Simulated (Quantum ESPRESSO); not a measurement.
# Calculated records

## NaCl (Fm-3m): modes at Γ and the response to a field

Symmetry: Fm-3m, No. 225, cubic system. Conventional cell: a = 5.466 Å, b = 5.466 Å, c = 5.466 Å, α = 90.00°, β = 90.00°, γ = 90.00°. Nearest to Na lie 6 Cl at 2.73 Å. Nearest to Cl lie 6 Na at 2.73 Å. Farther neighbours and most contacts between anions are not listed.

```xyz
2
Lattice="-2.7329 0.0000 2.7329 0.0000 2.7329 2.7329 -2.7329 2.7329 0.0000" Properties=species:S:1:pos:R:3 pbc="T T T"
Na    0.0000    0.0000    0.0000
Cl   -2.7329    2.7329    2.7329
```

| Property | Result |
| --- | --- |
| method | DFT LDA, scalar-relativistic, plane waves, PseudoDojo norm-conserving pseudopotentials |
| program | Quantum ESPRESSO 7.5 |
| settings of one run | cutoff 97 Ry, 8×8×8 k-mesh, fixed occupations, response threshold 1.00e-18, field response on, q point (0, 0, 0) |
| notes | The database entry behind the starting cell differs from later determinations by our own check (an axis about 0.4 % short against later determinations). These are harmonic frequencies at zero temperature: anharmonic shifts and linewidths and thermal expansion are left out. |
| space group after relaxation | Fm-3m |
| volume per atom | 20.4 Å³ |
| gap on the k-mesh | 5.07 eV |
| highest optical zone-centre mode (no LO-TO term) | 188.5 cm⁻¹ |
| highest mode moved by the LO-TO term | 269.7 cm⁻¹ |
| mean high-frequency dielectric constant | 2.68 |
| largest Born charge in size (third of the trace) | 1.07 e |
| mean static dielectric constant | 5.48 |
| imaginary optical modes at the zone centre (no q mesh in this session) | none |

At the LDA level the optical modes of NaCl (Fm-3m) at the zone centre (no LO-TO term) lie at 188 cm⁻¹. Along the directions run, the highest mode that the macroscopic field moves lies at 270 cm⁻¹.

Wall times in the study that this comes from, which may hold more runs than are used here (LDA, NaCl, 2 atoms), on shared hosts:

| program | run | k-mesh | cutoff | hardware | runs | wall time |
| --- | --- | --- | --- | --- | --- | --- |
| Quantum ESPRESSO's pw.x | SCF | 6×6×6 | 97 Ry | 4 MPI ranks of Arm Neoverse V2 | 1 | 3.2 s |
| Quantum ESPRESSO's pw.x | cell relaxation | 8×8×8 | 116 Ry | 4 MPI ranks of Arm Neoverse V2 | 1 | 61 s |
| Quantum ESPRESSO's pw.x | SCF | 8×8×8 | 97 Ry | 4 MPI ranks of Arm Neoverse V2 | 5 | 6.1 to 7.2 s each |
| Quantum ESPRESSO's ph.x | phonons by linear response | 8×8×8 | 97 Ry | 4 MPI ranks of Arm Neoverse V2 | 5 | 1.8 to 2 min each |
| Quantum ESPRESSO's dynmat.x | zone-centre modes, IR and Raman | 8×8×8 | 97 Ry | 1 thread of Arm Neoverse V2 | 2 | 0.47 s each |

Each time is that of one step. Some steps read the files of earlier runs, which need not all be listed here.

[Host names and launcher messages were left out of these logs when they were recorded.]

[Logs are printed without paths, hosts, clocks, repeated set-up lines and the standing remarks that a program may print on its own settings, such as how far it seeks lower states.]

[Hosts, paths, dates, database ids (printed as entryN), source tags and the programs' standing remarks are cut or masked in the printed files.]
